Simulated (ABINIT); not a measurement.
# A GW chain in ABINIT: K2Te (Fm-3m), part 3 of 3

Wanted: ground state, empty states, screening and self-energy for K2Te (Fm-3m).

ABINIT 10.8.3; LDA and many-body steps on it, plane waves. Known limits of the many-body steps: not at the basis limit; no spin-orbit coupling; coarse k mesh.

So far. Step 4 (Empty states on the mesh, 2×2×2 mesh, 82 bands): On this mesh the gap is 1.962 eV. Step 5 (Screening, 2×2×2 mesh, 76 bands, screening to 87.1 eV): Local fields lower ε∞ by 20 %. On a Γ-centred mesh this coarse the value itself is usually too large, while a short band sum pulls it down.

The database entry behind the starting cell differs from later determinations by our own check (0.1 to 0.3 % short, probably kX units), so it need not match the best structure at ambient conditions.

## Step 6: Self-energy, 2×2×2 mesh, 76 bands, screening to 87.1 eV

The self-energy is evaluated for the states that the input lists, and the levels follow from it, in one-shot runs by the linearised quasiparticle equation.

This step: G0W0 on LDA, plane waves, norm-conserving pseudopotentials.

Input file run.abi:

```
acell 3*1.0 Angstrom
rprim 
  0.000000000000 4.076000000000 4.076000000000
  4.076000000000 0.000000000000 4.076000000000
  4.076000000000 4.076000000000 0.000000000000
ntypat 2
znucl 19 52
natom 3
typat 1 1 2
xred 
  0.250000000000 0.250000000000 0.250000000000
  0.750000000000 0.750000000000 0.750000000000
  0.000000000000 0.000000000000 0.000000000000
pp_dirpath "pseudos"
pseudos "K.upf, Te.upf"
ecut 39
ngkpt 2 2 2
nshiftk 1
shiftk 0 0 0
kptopt 1
chksymbreak 0
istwfk *1
occopt 1
irdwfk 1
optdriver 4
nband 76
gwcalctyp 0
ecutsigx 39
symsigma 1
nkptgw 2
kptgw 
  0.5000000000 0.0000000000 0.0000000000
  0.0000000000 0.0000000000 0.0000000000
bdgw 
  20 23
  19 24
ecuteps 3.2
irdscr 1
ppmodel 1
indata_prefix "in"
outdata_prefix "out"
tmpdata_prefix "tmp"
```

Launch:

```
> OMP_NUM_THREADS=1 mpirun -n 8 abinit run.abi > log
```

Numbers of over 12 decimals in the logs are rounded to 6 here.

Output:

```text
.Version 10.8.3 of ABINIT. v10.8.2 released Aug 2026.

 Symmetries : space group Fm -3 m (#225); Bravais cF (face-center cubic)
[... echo of the input left out ...]
== DATASET  1 ==================================================================
-   mpi_nproc: 8, omp_nthreads: 1 (-1 if OMP is not activated)

--- !DatasetInfo
iteration_state: {dtset: 1, }
dimensions: {natom: 3, nkpt: 3, mband: 76, nsppol: 1, nspinor: 1, nspden: 1, mpw: 10777, }
cutoff_energies: {ecut:  39.0, pawecutdg:  -1.0, }
electrons: {nelect:   4.20000000E+01, charge:   0.00000000E+00, occopt:   1.00000000E+00, tsmear:   1.00000000E-02, }

 SIGMA: Calculation of the GW corrections

 Based on a program developped by R.W. Godby, V. Olevano, G. Onida, and L. Reining.
 Incorporated in ABINIT by V. Olevano, G.-M. Rignanese, and M. Torrent.
.Using double precision arithmetic ; gwpc =  8

[... cell and pseudopotentials left out ...]
--------------------------------------------------------------------------------

 ==== K-mesh for the wavefunctions ====
 Number of points in the irreducible wedge :     3
[... list of points left out ...]
 Together with 48 symmetry operations and time-reversal symmetry
 yields     8 points in the full Brillouin Zone.

 ==== Q-mesh for screening function ====
 Number of points in the irreducible wedge :     3
[... list of points left out ...]
 Together with 48 symmetry operations and time-reversal symmetry
 yields     8 points in the full Brillouin Zone.

 vcoul_init : cutoff-mode = AUXILIARY_FUNCTION
 q-points for optical limit:   1
     1)      0.000010    0.000020    0.000030
 setmesh: FFT mesh size selected  =    64x   64x   64
          total number of points  =       262144

 Number of electrons calculated from density =   42.0000; Expected =   42.0000
 average of density, n =  0.045954
 r_s =    1.7319
 omega_plasma =   20.6783 [eV]

 === KS Band Gaps ===
  >>>> For spin  1
   Minimum direct gap =   2.0205 [eV], located at k-point      :   0.0000  0.0000  0.0000
   Fundamental gap    =   1.9619 [eV], Top of valence bands at :   0.5000  0.0000  0.0000
                                       Bottom of conduction at :   0.0000  0.0000  0.0000
 SIGMA fundamental parameters:
 PLASMON POLE MODEL  1
 number of plane-waves for SigmaX                10777
 number of plane-waves for SigmaC and W            259
 number of plane-waves for wavefunctions         10777
 number of bands                                    76
 number of independent spin polarizations            1
 number of spinorial components                      1
 number of k-points in IBZ                           3
 number of q-points in IBZ                           3
 number of symmetry operations                      48
 number of k-points in BZ                            8
 number of q-points in BZ                            8
 number of frequencies for dSigma/dE                 9
 frequency step for dSigma/dE [eV]                0.25
 number of omega for Sigma on real axis              0
 max omega for Sigma on real axis  [eV]           0.00
 zcut for avoiding poles [eV]                     0.10

 EPSILON^-1 parameters (SCR file):
 dimension of the eps^-1 matrix on file            259
 dimension of the eps^-1 matrix used               259
 number of plane-waves for wavefunctions         10777
 number of bands                                    76
 number of q-points in IBZ                           3
 number of frequencies                               2
 number of real frequencies                          1
 number of imag frequencies                          1

 matrix elements of self-energy operator (all in [eV])

 Perturbative Calculation

--- !SelfEnergy_ee
iteration_state: {dtset: 1, }
kpoint     : [   0.500,    0.000,    0.000, ]
spin       : 1
KS_gap     :    3.786
QP_gap     :    5.131
Delta_QP_KS:    1.345
data: !SigmaeeData |
     Band     E0 <VxcDFT>   SigX SigC(E0)      Z dSigC/dE  Sig(E)    E-E0       E
       20   1.353 -11.612 -13.582   1.683   0.796  -0.257 -11.841  -0.229   1.124
       21   1.353 -11.612 -13.582   1.683   0.796  -0.257 -11.841  -0.229   1.124
       22   5.139  -7.490  -3.309  -2.828   0.825  -0.212  -6.374   1.116   6.255
       23   5.844  -7.187  -3.302  -2.742   0.823  -0.215  -6.246   0.940   6.784

--- !SelfEnergy_ee
iteration_state: {dtset: 1, }
kpoint     : [   0.000,    0.000,    0.000, ]
spin       : 1
KS_gap     :    2.020
QP_gap     :    3.175
Delta_QP_KS:    1.154
data: !SigmaeeData |
     Band     E0 <VxcDFT>   SigX SigC(E0)      Z dSigC/dE  Sig(E)    E-E0       E
       19   1.294 -11.435 -13.380   1.667   0.796  -0.256 -11.657  -0.221   1.073
       20   1.294 -11.435 -13.380   1.667   0.796  -0.256 -11.657  -0.221   1.073
       21   1.294 -11.435 -13.380   1.667   0.796  -0.256 -11.657  -0.221   1.073
       22   3.315  -6.857  -3.076  -2.658   0.831  -0.204  -5.924   0.933   4.248
       23   6.207  -8.430  -3.601  -2.838   0.822  -0.217  -6.794   1.637   7.844
       24   6.207  -8.430  -3.601  -2.838   0.822  -0.217  -6.794   1.637   7.844

== END DATASET(S) ==============================================================
================================================================================

 -outvars: echo values of variables after computation  --------
           etotal      0.0000000000E+00
            nband          76
             nkpt           3
          spgroup         225
 [... the other variables as echoed above ...]

 Calculation completed.
```

It took 5.5 s on 8 MPI ranks of Arm Neoverse V1, shared host; peak memory 1.7 GiB.

Numbers from this step:

```
G0W0 gap on the points computed              : 3.124 eV
starting gap on the mesh                     : 1.962 eV
k of the valence top                         : 0.5, 0, 0
k of the conduction bottom                   : 0, 0, 0
Z at the valence top                         : 0.796
Z at the conduction bottom                   : 0.831
least direct G0W0 gap on the computed points : 3.175 eV
```

The gap on the mesh goes from 1.96 eV to 3.12 eV, a correction of +1.16 eV.

Limits: finite bands, cutoff and mesh; no spin-orbit coupling; coarse k mesh. v1 is the top filled band, c1 the lowest empty one. Levels before and after the correction, in eV, zero at the valence-band top of each column:

```
           conduction bottom  valence top
Kohn-Sham               1.96         0.00
     G0W0               3.12         0.00
```

```
                     level  energy (eV)
Kohn-Sham  (0.5 0 0) v2-v1        0.000
Kohn-Sham     (0.5 0 0) c1        3.786
Kohn-Sham     (0.5 0 0) c2        4.492
Kohn-Sham          Γ v3-v1       -0.059
Kohn-Sham             Γ c1        1.962
Kohn-Sham          Γ c2-c3        4.854
     G0W0  (0.5 0 0) v2-v1        0.000
     G0W0     (0.5 0 0) c1        5.131
     G0W0     (0.5 0 0) c2        5.660
     G0W0          Γ v3-v1       -0.051
     G0W0             Γ c1        3.124
     G0W0          Γ c2-c3        6.720
```

## Step 7: Where the time went

Times are wall times on the hardware named with each run, good to a factor of about two.

```
                          step   time  share  memory (GiB)
                  ground state   17 s   17 %             1
bands along the symmetry lines   53 s   52 %           0.9
      empty states on the mesh   18 s   18 %          0.33
                     screening  7.3 s    7 %           1.9
                   self-energy  5.5 s    5 %           1.7
```

## Step 8: What came out

| Quantity | Value |
| --- | --- |
| LDA gap | 1.96 eV, indirect |
| G0W0 gap on the mesh | 3.12 eV |
| GW settings | 2×2×2 mesh, 76 bands, screening to 87.1 eV, Godby-Needs plasmon pole |
| known limits | not at the basis limit; no spin-orbit coupling; coarse k mesh |

What this shows: G0W0 moves the gap on the mesh from 1.96 eV to 3.12 eV (+1.16 eV), with Z of 0.80 and 0.83 at the edges. Local fields lower the RPA ε∞ on this mesh from 5.98 to 4.79; a Γ-centred mesh this coarse tends to raise both, most where the direct gap is narrow, while a short band sum lowers them. Only 2 of the mesh's irreducible points were corrected, so a valley elsewhere could overtake. The dearest step here is «bands along the symmetry lines». Bands and cutoff are finite, so the gap is not at the basis limit. The miss can reach some tenths of an eV and take either sign; the mesh is an error of its own. In the G0W0 run levels were corrected at 2 k points alone, so a gap called «on the mesh» is the least over those, and an edge elsewhere would be missed. The 2×2×2 mesh is coarse for this cell, which bears on the long-range parts of exchange and screening. The many-body steps are scalar-relativistic: spin-orbit coupling is not in them.

[Paths, hosts, dates, memory and timing lines, banners, echoed tables and standing remarks are left out of the program output.]

[Logs are printed without paths, hosts, clocks, repeated set-up lines and the standing remarks that a program may print on its own settings, such as how far it seeks lower states.]

[Runs of the session that timed out or met a known fault of the program may be left out.]

[Hosts, paths, dates, database ids (printed as entryN), source tags and the programs' standing remarks are cut or masked in the printed files.]

[G0W0 gaps are taken among the corrected bands and points alone; a level outside them can change the order at an edge.]

[Where the unnamed code stands beside ABINIT at settings called matched, ABINIT's density can come from a denser mesh and the files from another edition; pairs whose starting gaps differed by over 0.03 eV were left out, so agreement reads better than it is.]
